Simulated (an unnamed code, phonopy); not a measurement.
Records of electronic-structure calculations.

```
! title: Quasi-harmonic thermodynamics of KI (Fm-3m)
! method: DFT LDA, scalar-relativistic, plane waves, PAW
! program: the unnamed code and phonopy 4.10.0
! settings of one run: cutoff 550 eV, 8×8×8 k-mesh, fixed occupations, search for lower states off, highest temperature 500 K, menu sort converge, 4×4×4 q-mesh, PAW set soft 2
! cost: 8 runs, 1.6 h in all on 4 threads of Arm Neoverse V2, shared host (the runs of this entry)
! notes: The program’s warnings: thermal expansion settings.
! settings of these figures: LDA, 550 eV, k 8×8×8, q 4×4×4
! volume expansion coefficient at 298 K: 121.6 1e-6/K
! C_P at 298 K: 26.02 J/mol-atom/K
! entropy at 298 K: 52.36 J/mol-atom/K
! isothermal bulk modulus at 298 K: 13.14 GPa
! Grüneisen parameter at 298 K: 1.602
! volume at 298 K: 40.96 Å³/atom
! principal linear expansion coefficients at 298 K: 40.52, 40.52, 40.52 1e-6/K
CELL_PARAMETERS angstrom
0.00000 3.40872 3.40872
3.40872 0.00000 3.40872
3.40872 3.40872 0.00000
ATOMIC_POSITIONS crystal
K 0.00000 0.00000 0.00000
I 0.50000 0.50000 0.50000
```

[Logs are printed without paths, hosts, clocks, repeated set-up lines and the standing remarks that a program may print on its own settings, such as how far it seeks lower states.]

[Hosts, paths, dates, database ids (printed as entryN), source tags and the programs' standing remarks are cut or masked in the printed files.]

[A step with changed settings may run another functional than the one named; its input shows which.]
